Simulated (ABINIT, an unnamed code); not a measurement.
# A GW run on Bi2O3 (R-3c) in ABINIT, with inputs changed, part 2 of 2

Aim: change inputs of a GW run on Bi2O3 (R-3c) and see what moves.

ABINIT 10.8.3; PBEsol and many-body steps on it, plane waves. Known limits of the many-body steps: not at the basis limit; no spin-orbit coupling; coarse k mesh.

So far. Step 3 (Base): The gap on the mesh goes from 2.38 eV to 2.91 eV, a correction of +0.53 eV. Step 4 (No symmetry in the self-energy): Against G0W0 in ABINIT (2×2×2 mesh, 212 bands, screening to 141.5 eV, Godby-Needs plasmon pole), the gap moves by +0.000 eV.

## Step 5: Contour deformation on a plasmon-pole file

Level of this step: G0W0 on PBEsol, plane waves, norm-conserving pseudopotentials (ABINIT).

The input, run.abi:

```
acell 3*1.0 Angstrom
rprim 
  3.168184929186 1.829152421708 4.617593938700
  -3.168184929186 1.829152421708 4.617593938700
  0.000000000000 -3.658304843416 4.617593938700
ntypat 2
znucl 83 8
natom 10
typat 1 1 1 1 2 2 2 2 2 2
xred 
  0.865141990000 0.865141990000 0.865141990000
  0.634858010000 0.634858010000 0.634858010000
  0.365141990000 0.365141990000 0.365141990000
  0.134858010000 0.134858010000 0.134858010000
  0.502239760000 0.997760240000 0.250000000000
  0.250000000000 0.502239760000 0.997760240000
  0.997760240000 0.250000000000 0.502239760000
  0.002239760000 0.750000000000 0.497760240000
  0.750000000000 0.497760240000 0.002239760000
  0.497760240000 0.002239760000 0.750000000000
pp_dirpath "pseudos"
pseudos "Bi.upf, O.upf"
ecut 42
ngkpt 2 2 2
nshiftk 1
shiftk 0 0 0
kptopt 1
chksymbreak 0
istwfk *1
occopt 1
irdwfk 1
optdriver 4
nband 212
gwcalctyp 2
ecutsigx 42
symsigma 1
nkptgw 3
kptgw 
  0.0000000000 0.0000000000 0.0000000000
  0.5000000000 0.5000000000 0.0000000000
  0.5000000000 0.5000000000 0.5000000000
bdgw 
  63 66
  63 66
  63 66
ecuteps 5.2
irdscr 1
indata_prefix "in"
outdata_prefix "out"
tmpdata_prefix "tmp"
```

The run is started by

```sh
> OMP_NUM_THREADS=1 mpirun -n 8 abinit run.abi > log
```

The program printed:

```text
.Version 10.8.3 of ABINIT. v10.8.2 released Aug 2026.

 Symmetries : space group R-3 c (#167); Bravais hR (rhombohedral)
================================================================================
 Values of the parameters that define the memory need of the present run
     intxc =       0    ionmov =       0      iscf =       7    lmnmax =       6
     lnmax =       6     mgfft =      72  mpssoang =       3    mqgrid =    3001
     natom =      10  nloc_mem =       1    nspden =       1   nspinor =       1
    nsppol =       1      nsym =      12    n1xccc =    2501    ntypat =       2
    occopt =       1   xclevel =       2
-    mband =         212        mffmem =           1         mkmem =           1
       mpw =       14120          nfft =      373248          nkpt =           4
================================================================================
  Rough estimation (10% accuracy) of disk space for files :
================================================================================

--------------------------------------------------------------------------------
------------- Echo of variables that govern the present computation ------------
--------------------------------------------------------------------------------
 -outvars: echo values of preprocessed input variables --------
            acell      1.8897261259E+00  1.8897261259E+00  1.8897261259E+00 Bohr

             bdgw          63      66      63      66      63      66
      chksymbreak           0
             ecut      4.20000000E+01 Hartree
          ecuteps      5.20000000E+00 Hartree
         ecutsigx      4.20000000E+01 Hartree
          ecutwfn      4.20000000E+01 Hartree
-          fftalg         312
        gwcalctyp           2
           irdscr           1
[...]
setmesh: FFT mesh size selected  =    72x   72x   72
          total number of points  =       373248

 Number of electrons calculated from density =  128.0000; Expected =  128.0000
 average of density, n =  0.118137
 r_s =    1.2643
 omega_plasma =   33.1550 [eV]

 === KS Band Gaps ===
  >>>> For spin  1
   Minimum direct gap =   2.7622 [eV], located at k-point      :   0.5000  0.5000  0.5000
   Fundamental gap    =   2.3789 [eV], Top of valence bands at :   0.0000  0.0000  0.0000
                                       Bottom of conduction at :   0.5000  0.5000  0.0000
 SIGMA fundamental parameters:
 CONTOUR DEFORMATION
 number of plane-waves for SigmaX                14101
 number of plane-waves for SigmaC and W            609
 number of plane-waves for wavefunctions         14101
 number of bands                                   212
 number of independent spin polarizations            1
 number of spinorial components                      1
 number of k-points in IBZ                           4
 number of q-points in IBZ                           4
 number of symmetry operations                      12
 number of k-points in BZ                            8
 number of q-points in BZ                            8
 number of frequencies for dSigma/dE                 9
 frequency step for dSigma/dE [eV]                0.25
 number of omega for Sigma on real axis              0
 max omega for Sigma on real axis  [eV]           0.00
 zcut for avoiding poles [eV]                     0.10

 EPSILON^-1 parameters (SCR file):
 dimension of the eps^-1 matrix on file            609
 dimension of the eps^-1 matrix used               609
 number of plane-waves for wavefunctions         14101
 number of bands                                   212
 number of q-points in IBZ                           4
 number of frequencies                               2
 number of real frequencies                          1
 number of imag frequencies                          1

 matrix elements of self-energy operator (all in [eV])

 Perturbative Calculation

--- !ERROR
message: |
    Fatal error

--- !ERROR
message: |
    Fatal error

--- from the log ---
Fatal error
```

The run stopped with an error.

The fault put into this input: contour deformation on a plasmon-pole file.

## Step 6: Side by side

```tsv
run	mesh	bands	screening cutoff (eV)	DFT gap (eV)	gap on the mesh (eV)	direct (eV)	ε∞ used
base	2×2×2	212	141.5	2.379	2.912	3.343	6.92
no symmetry in the self-energy	2×2×2	212	141.5	2.379	2.912	3.343	6.92
```

## Step 7: Outcome

```json
{"base": "2.912 eV", "no symmetry in the self-energy": "2.912 eV", "known limits": "not at the basis limit; no spin-orbit coupling; coarse k mesh"}
```

In words: No symmetry in the self-energy: no change against base (keys changed: symsigma). Bands and cutoff are finite, so the gap is not at the basis limit. The miss can reach some tenths of an eV and take either sign; the mesh is an error of its own. In the G0W0 runs levels were corrected at 3 k points alone, so a gap called «on the mesh» is the least over those, and an edge elsewhere would be missed. A denser mesh or path gives a starting gap of 2.19 eV: the GW mesh misses a band edge, so its gaps are not the fundamental one. The 2×2×2 mesh is coarse for this cell, which bears on the long-range parts of exchange and screening. Where an edge is built on 6p states of lead, bismuth or thallium, scalar-relativistic gaps usually stand too wide, by a few tenths to over one eV. The many-body steps are scalar-relativistic: spin-orbit coupling is not in them.

[Paths, hosts, dates, memory and timing lines, banners, echoed tables and standing remarks are left out of the program output.]

[Logs are printed without paths, hosts, clocks, repeated set-up lines and the standing remarks that a program may print on its own settings, such as how far it seeks lower states.]

[Runs of the session that timed out or met a known fault of the program may be left out.]

[Hosts, paths, dates, database ids (printed as entryN), source tags and the programs' standing remarks are cut or masked in the printed files.]

[G0W0 gaps are taken among the corrected bands and points alone; a level outside them can change the order at an edge.]

[Where the unnamed code stands beside ABINIT at settings called matched, ABINIT's density can come from a denser mesh and the files from another edition; pairs whose starting gaps differed by over 0.03 eV were left out, so agreement reads better than it is.]
